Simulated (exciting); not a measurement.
## Rb L₃-edge absorption of RbCl, all-electron BSE

How far do the exchange and direct terms reshape the Rb L₃ edge of RbCl?

Calculated with exciting sodium; X-ray absorption, core-level Bethe-Salpeter equation, exchange and statically screened direct term, Tamm-Dancoff, all-electron LAPW+lo LDA.

## 1. The starting structure

It takes space group Pm-3m (No. 221, cubic). The conventional cell has a = 3.740 Å, b = 3.740 Å, c = 3.740 Å, α = 90.00°, β = 90.00°, γ = 90.00°. Nearest to Rb lie 8 Cl at 3.24 Å. Cl has 8 Rb at 3.24 Å nearest. Farther neighbours and most contacts between anions are not listed.

Coordinates:

```xyz
2
Lattice="3.7400 0.0000 0.0000 0.0000 3.7400 0.0000 0.0000 0.0000 3.7400" Properties=species:S:1:pos:R:3 pbc="T T T"
Rb    0.0000    0.0000    0.0000
Cl    1.8700    1.8700    1.8700
```

Differences between curves are given as r.m.s. difference over r.m.s. height.

## 2. Ground state

The species files are the program's own, with muffin-tin radii set in the input.

Contents of input.xml:

```
<input>
  <title>RbCl</title>
  <structure speciespath="." autormt="false" epslat="1.0e-5">
    <crystal>
      <basevect>7.0675757048 0.0000000000 0.0000000000</basevect>
      <basevect>0.0000000000 7.0675757048 0.0000000000</basevect>
      <basevect>0.0000000000 0.0000000000 7.0675757048</basevect>
    </crystal>
    <species speciesfile="Rb.xml" rmt="2.464">
      <atom coord="0.0000000000 0.0000000000 0.0000000000"/>
    </species>
    <species speciesfile="Cl.xml" rmt="2.300">
      <atom coord="0.5000000000 0.5000000000 0.5000000000"/>
    </species>
  </structure>
  <groundstate do="fromscratch" xctype="LDA_PW" ngridk="4 4 4" rgkmax="7" gmaxvr="14" nempty="8" swidth="0.001" maxscl="100" epsengy="1e-5"/>
</input>
```

Run with:

```
$ OMP_NUM_THREADS=1 mpirun -n 2 exciting
```

Numbers of over 12 decimals in the logs are rounded to 6 here.

The log of the run:

```text
EXCITING SODIUM started
********************************************************************************
* Ground-state run starting from atomic densities                              *
********************************************************************************
+ Starting initialization                                                      +
[... lattice and species ...]
 Spin treatment                             :    spin-unpolarised
 Number of Bravais lattice symmetries       :      48
[...]
+ Self-consistent loop stopped                                                 +
 STATE.OUT is written
********************************************************************************
* Groundstate module stopped                                                   *
********************************************************************************
 Total time spent (seconds)                 :        11.10
- CAUTION! Warnings have been written in file WARNING.OUT !                    -
| EXCITING SODIUM stopped                                                      =
[key lines of the parts left out:]
Total energy                               :     -3438.28161244
Fermi energy                               :         0.14060423
```

It took 12 s on 2 MPI ranks of Arm Neoverse V2, shared host.

The warnings file holds hints only, no warning.

The mesh shows a gap of 5.34 eV. Core levels (Dirac, from the valence top):

| atom | level | energy (eV) |
| --- | --- | --- |
| Rb | 2s1/2 | -1996.6 |
| Rb | 2p1/2 | -1811.7 |
| Rb | 2p3/2 | -1751.1 |
| Rb | 3s1/2 | -289.0 |
| Rb | 3p1/2 | -222.8 |
| Rb | 3p3/2 | -213.6 |
| Rb | 3d3/2 | -97.2 |
| Rb | 3d5/2 | -95.7 |

## 3. A richer basis for the empty states

Each species file gets more local orbitals, built from u and its energy derivative at 0.15 Ha and u at 0.9 Ha.

input.xml is that of step 2.

Contents of SPECIES.xml, added lines:

```
<lo l="L">  <!-- L = 0, 1, 2 -->
  <wf matchingOrder="0" trialEnergy="0.1500" searchE="false"/>
  <wf matchingOrder="1" trialEnergy="0.1500" searchE="false"/>
  <wf matchingOrder="0" trialEnergy="0.9000" searchE="false"/>
</lo>
```

Run with:

```
$ OMP_NUM_THREADS=1 mpirun -n 2 exciting
```

The log of the run:

```text
EXCITING SODIUM started
********************************************************************************
* Ground-state run starting from atomic densities                              *
********************************************************************************
+ Starting initialization                                                      +
[... lattice and species ...]
 Spin treatment                             :    spin-unpolarised
 Number of Bravais lattice symmetries       :      48
[...]
+ Self-consistent loop stopped                                                 +
 STATE.OUT is written
********************************************************************************
* Groundstate module stopped                                                   *
********************************************************************************
 Total time spent (seconds)                 :        11.26
- CAUTION! Warnings have been written in file WARNING.OUT !                    -
| EXCITING SODIUM stopped                                                      =
[key lines of the parts left out:]
Total energy                               :     -3438.28183161
Fermi energy                               :         0.14037715
```

Run time: 12 s. Hardware: 2 MPI ranks.

Against the first ground state the total energy moves by -3 meV an atom and the gap by -0.04 eV.

## 4. Screening, kernels and BSE for Rb atom 1

The absorber has 8 Cl at 3.24 Å (cubic, site symmetry m-3m).

input.xml: that of step 3 with these lines changed.

```diff
@@ -15,3 +15,19 @@
   </structure>
-  <groundstate do="fromscratch" xctype="LDA_PW" ngridk="4 4 4" rgkmax="7" gmaxvr="14" nempty="8" swidth="0.001" maxscl="100" epsengy="1e-5"/>
+  <groundstate do="skip" xctype="LDA_PW" ngridk="4 4 4" rgkmax="7" gmaxvr="14" nempty="8" swidth="0.001" maxscl="100" epsengy="1e-5"/>
+  <xs xstype="BSE" ngridk="4 4 4" ngridq="4 4 4" vkloff="0.097 0.273 0.493" rgkmax="7" nempty="29" gqmax="3" lmaxapwwf="5" lmaxemat="3" broad="0.02352" tevout="true">
+    <energywindow intv="64.105 65.721" points="439"/>
+    <screening screentype="full" nempty="48"/>
+    <BSE xas="true" xasspecies="1" xasatom="1" xasedge="L3" bsetype="singlet" nstlxas="1 25"/>
+    <qpointset>
+      <qpoint>0 0 0</qpoint>
+    </qpointset>
+    <plan>
+      <doonly task="xsgeneigvec"/>
+      <doonly task="writepmatxs"/>
+      <doonly task="scrgeneigvec"/>
+      <doonly task="scrwritepmat"/>
+      <doonly task="screen"/>
+      <doonly task="scrcoulint"/>
+    </plan>
+  </xs>
 </input>
```

Contents of input.xml for the exchange start (cutoff and plan only):

```
  gqmax="2"
  <plan>
    <doonly task="exccoulint"/>
  </plan>
```

Contents of input.xml for the last start (plan only):

```
  <plan>
    <doonly task="bse"/>
  </plan>
```

Run with:

```
$ OMP_NUM_THREADS=1 mpirun -n 2 exciting
$ OMP_NUM_THREADS=1 mpirun -n 2 exciting
$ OMP_NUM_THREADS=2 exciting
```

The log of the run:

```text
| EXCITING SODIUM started for task xsgeneigvec ( 301)                          =
One-shot GS runs for BSE calculations
One-shot GS runs for k+qmt/2 grids
Info(xsgeneigvec): Generating eigenvectors for Q-point      1
Info(xsgeneigvec): Generation of eigenvectors finished
| EXCITING SODIUM started for task writepmatxs ( 320)                          =
Info(writepmatxs): Momentum matrix elements finished
| EXCITING SODIUM started for task scrgeneigvec ( 401)                         =
One-shot GS runs for BSE calculations
One-shot GS runs for k+qmt/2 grids
[...]
Info(setup_bse_block): Setting up RR part of hamiltonian
Info(setup_bse_block): Singlet spin state
Info(bse): Diagonalizing RR Hamiltonian (TDA)
Info(bse): Invoking Lapack routine ZHEEVR
      6400 eigen solutions found in the interval:
         i1=       1 i2=    6400
Info(bse): Writing excition energies and oscillator strengths to text file.
Info(makespectrum_dist): Making spectrum using formula for coupling with time reversed AR basis.
Info(makespectrum_dist): Using formalism for vanishing momentum transfer.
Info(writederived): Writing quantities derived from the macroscopic dielectric function.
Info(bselauncher): Spectrum finished for iqmt=  1
Info(bselauncher): All done for BSE type singlet
```

Elapsed: 20 min, on 2 MPI ranks.

Wall time by task: xsgeneigvec 4.9 s, writepmatxs 8.3 s, scrgeneigvec 2.7 s, scrwritepmat 1.7 s, screen 58 s, scrcoulint 4.4 min, exccoulint 11 min, bse 3.4 min.

The Rb L₃ spectrum of Rb atom 1 (energy from the Kohn–Sham onset, core level to the lowest empty state found on the meshes used, 1756.37 eV; the ground-state mesh sets it, and the shifted mesh has its lowest transition 0.58 eV above it; Im ε scaled to the maximum of the singlet run; cut below the end of the band set):

| E (eV) | Im ε |
| --- | --- |
| -6.5 | 0.02 |
| -6.0 | 0.03 |
| -5.5 | 0.03 |
| -5.0 | 0.04 |
| -4.5 | 0.05 |
| -4.0 | 0.07 |
| -3.5 | 0.10 |
| -3.0 | 0.15 |
| -2.5 | 0.26 |
| -2.0 | 0.51 |
| -1.5 | 0.73 |
| -1.0 | 0.79 |
| -0.5 | 1.00 |
| 0.0 | 0.68 |
| 0.5 | 0.40 |
| 1.0 | 0.32 |
| 1.5 | 0.29 |
| 2.0 | 0.26 |
| 2.5 | 0.24 |
| 3.0 | 0.23 |
| 3.5 | 0.24 |
| 4.0 | 0.24 |
| 4.5 | 0.23 |
| 5.0 | 0.24 |
| 5.5 | 0.29 |
| 6.0 | 0.35 |
| 6.5 | 0.30 |
| 7.0 | 0.25 |
| 7.5 | 0.22 |
| 8.0 | 0.20 |
| 8.5 | 0.18 |
| 9.0 | 0.16 |
| 9.5 | 0.16 |
| 10.0 | 0.16 |
| 10.5 | 0.15 |
| 11.0 | 0.15 |
| 11.5 | 0.17 |
| 12.0 | 0.18 |
| 12.5 | 0.19 |
| 13.0 | 0.21 |
| 13.5 | 0.21 |
| 14.0 | 0.20 |
| 14.5 | 0.19 |
| 15.0 | 0.18 |
| 15.5 | 0.17 |
| 16.0 | 0.18 |
| 16.5 | 0.17 |
| 17.0 | 0.16 |
| 17.5 | 0.14 |
| 18.0 | 0.15 |
| 18.5 | 0.16 |
| 19.0 | 0.16 |
| 19.5 | 0.14 |
| 20.0 | 0.12 |
| 20.5 | 0.11 |

Maxima (height): -0.5 eV (1.00), 6.0 eV (0.35), 13.2 eV (0.21) and 18.8 eV (0.17).

The Hamiltonian has 6400 rows. The lowest groups of eigenvalues and the brightest ones, on the scale above (the program counts from the shifted mesh's onset, 0.58 eV higher). Core spinors bring spin-forbidden partners, so dark means forbidden by spin or by symmetry, and the shifted mesh splits states that symmetry would keep together:

| energy (eV) | states within 10 meV | relative strength |
| --- | --- | --- |
| -1.657 | 4 | 0.77 |
| -1.635 | 4 | 0.60 |
| -1.399 | 4 | 0.10 |
| -0.495 | 4 | 0.95 |
| -0.476 | 4 | 1.00 |
| -0.462 | 4 | 0.53 |
| 6.110 | 4 | 0.17 |
| 6.138 | 4 | 0.11 |

## 5. Independent particles

input.xml: that of step 4 with these lines changed.

```diff
@@ -19,3 +19,3 @@
     <screening screentype="full" nempty="48"/>
-    <BSE xas="true" xasspecies="1" xasatom="1" xasedge="L3" bsetype="singlet" nstlxas="1 25"/>
+    <BSE xas="true" xasspecies="1" xasatom="1" xasedge="L3" bsetype="IP" nstlxas="1 25"/>
     <qpointset>
@@ -24,8 +24,3 @@
     <plan>
-      <doonly task="xsgeneigvec"/>
-      <doonly task="writepmatxs"/>
-      <doonly task="scrgeneigvec"/>
-      <doonly task="scrwritepmat"/>
-      <doonly task="screen"/>
-      <doonly task="scrcoulint"/>
+      <doonly task="bse"/>
     </plan>
```

Run with:

```
$ OMP_NUM_THREADS=2 exciting
```

The log of the run:

```text
| EXCITING SODIUM started for task bse ( 445)                                  =
Info(bselauncher): Init time:    0.688358
Info(bselauncher): Setting up and diagonalizing BSE Hamiltonian.
Info(bselauncher): Using momentum transfer vectors from list :   1 to  1
Info(bselauncher): Distributing qmt-points over   1 processes.
Info(bselauncher): BSE type: IP
Info(bselauncher): Momentum transfer list index: iqmt=  1
Info(bselauncher): Momentum transfer: vqmtl=   0.000   0.000   0.000
Info(bse): Inspecting occupations...
Info(setranges_modxs): Number of non-reduced k-points:       64
[...]
highest unoccupied state:  33
  Opening gap with a scissor of:      0.000/H      0.000/eV
Info(select_transitions): Number of participating transitions:    6400
Info(bse): Selecting transitions...
Info(bse):bsegap (eV):  1756.951437
Info(bse): IP requested, nothing much to do
Info(bse): Writing excition energies and oscillator strengths to text file.
Info(makespectrum_dist): Making spectrum using formula for coupling with time reversed AR basis.
Info(makespectrum_dist): Using formalism for vanishing momentum transfer.
Info(writederived): Writing quantities derived from the macroscopic dielectric function.
Info(bselauncher): Spectrum finished for iqmt=  1
Info(bselauncher): All done for BSE type IP
```

The job ended after 1.5 s (2 threads).

Maxima (height): 5.1 eV (0.38), 9.4 eV (0.49), 15.3 eV (0.29), 17.8 eV (0.28) and 20.2 eV (0.31). The spectrum differs from the singlet run by 84 % r.m.s. The highest maximum lies at 9.4 eV (0.49), against -0.5 eV (1.00).

## 6. Exchange alone

input.xml: that of step 5 with these lines changed.

```diff
@@ -19,3 +19,3 @@
     <screening screentype="full" nempty="48"/>
-    <BSE xas="true" xasspecies="1" xasatom="1" xasedge="L3" bsetype="IP" nstlxas="1 25"/>
+    <BSE xas="true" xasspecies="1" xasatom="1" xasedge="L3" bsetype="RPA" nstlxas="1 25"/>
     <qpointset>
```

Run with:

```
$ OMP_NUM_THREADS=2 exciting
```

The log of the run:

```text
| EXCITING SODIUM started for task bse ( 445)                                  =
Info(bselauncher): Init time:    0.689194
Info(bselauncher): Setting up and diagonalizing BSE Hamiltonian.
Info(bselauncher): Using momentum transfer vectors from list :   1 to  1
Info(bselauncher): Distributing qmt-points over   1 processes.
Info(bselauncher): BSE type: RPA
Info(bselauncher): Momentum transfer list index: iqmt=  1
Info(bselauncher): Momentum transfer: vqmtl=   0.000   0.000   0.000
Info(bse): Inspecting occupations...
Info(setranges_modxs): Number of non-reduced k-points:       64
[...]
Info(setup_bse_block): Setting up RR part of hamiltonian
Info(setup_bse_block): Using RPA approximation
Info(bse): Diagonalizing RR Hamiltonian (TDA)
Info(bse): Invoking Lapack routine ZHEEVR
      6400 eigen solutions found in the interval:
         i1=       1 i2=    6400
Info(bse): Writing excition energies and oscillator strengths to text file.
Info(makespectrum_dist): Making spectrum using formula for coupling with time reversed AR basis.
Info(makespectrum_dist): Using formalism for vanishing momentum transfer.
Info(writederived): Writing quantities derived from the macroscopic dielectric function.
Info(bselauncher): Spectrum finished for iqmt=  1
Info(bselauncher): All done for BSE type RPA
```

The job ended after 3.4 min (2 threads).

Maxima (height): 5.1 eV (0.38), 9.4 eV (0.49), 15.3 eV (0.29), 17.8 eV (0.28) and 20.2 eV (0.31). The spectrum is that of the independent-particle run within 1 %.

## 7. Direct term alone

input.xml: that of step 6 with these lines changed.

```diff
@@ -19,3 +19,3 @@
     <screening screentype="full" nempty="48"/>
-    <BSE xas="true" xasspecies="1" xasatom="1" xasedge="L3" bsetype="RPA" nstlxas="1 25"/>
+    <BSE xas="true" xasspecies="1" xasatom="1" xasedge="L3" bsetype="triplet" nstlxas="1 25"/>
     <qpointset>
```

Run with:

```
$ OMP_NUM_THREADS=2 exciting
```

The log of the run:

```text
| EXCITING SODIUM started for task bse ( 445)                                  =
Info(bselauncher): Init time:    0.693239
Info(bselauncher): Setting up and diagonalizing BSE Hamiltonian.
Info(bselauncher): Using momentum transfer vectors from list :   1 to  1
Info(bselauncher): Distributing qmt-points over   1 processes.
Info(bselauncher): BSE type: triplet
Info(bselauncher): Momentum transfer list index: iqmt=  1
Info(bselauncher): Momentum transfer: vqmtl=   0.000   0.000   0.000
Info(bse): Inspecting occupations...
[...]
Info(setup_bse_block): Setting up RR part of hamiltonian
Info(setup_bse_block): Triplet spin state
Info(bse): Diagonalizing RR Hamiltonian (TDA)
Info(bse): Invoking Lapack routine ZHEEVR
      6400 eigen solutions found in the interval:
         i1=       1 i2=    6400
Info(bse): Writing excition energies and oscillator strengths to text file.
Info(makespectrum_dist): Making spectrum using formula for coupling with time reversed AR basis.
Info(makespectrum_dist): Using formalism for vanishing momentum transfer.
Info(writederived): Writing quantities derived from the macroscopic dielectric function.
Info(bselauncher): Spectrum finished for iqmt=  1
Info(bselauncher): All done for BSE type triplet
```

Elapsed: 3.2 min, on 2 threads.

Maxima (height): -0.5 eV (1.00), 6.0 eV (0.35), 13.2 eV (0.21) and 18.8 eV (0.17). The spectrum is that of the singlet run within 1 %.

(Part 1 of 2 ends here.)

[Banner, clock and machine lines of the logs are left out without a mark of their own.]

[Logs are printed without paths, hosts, clocks, repeated set-up lines and the standing remarks that a program may print on its own settings, such as how far it seeks lower states.]

[Hosts, paths, dates, database ids (printed as entryN), source tags and the programs' standing remarks are cut or masked in the printed files.]
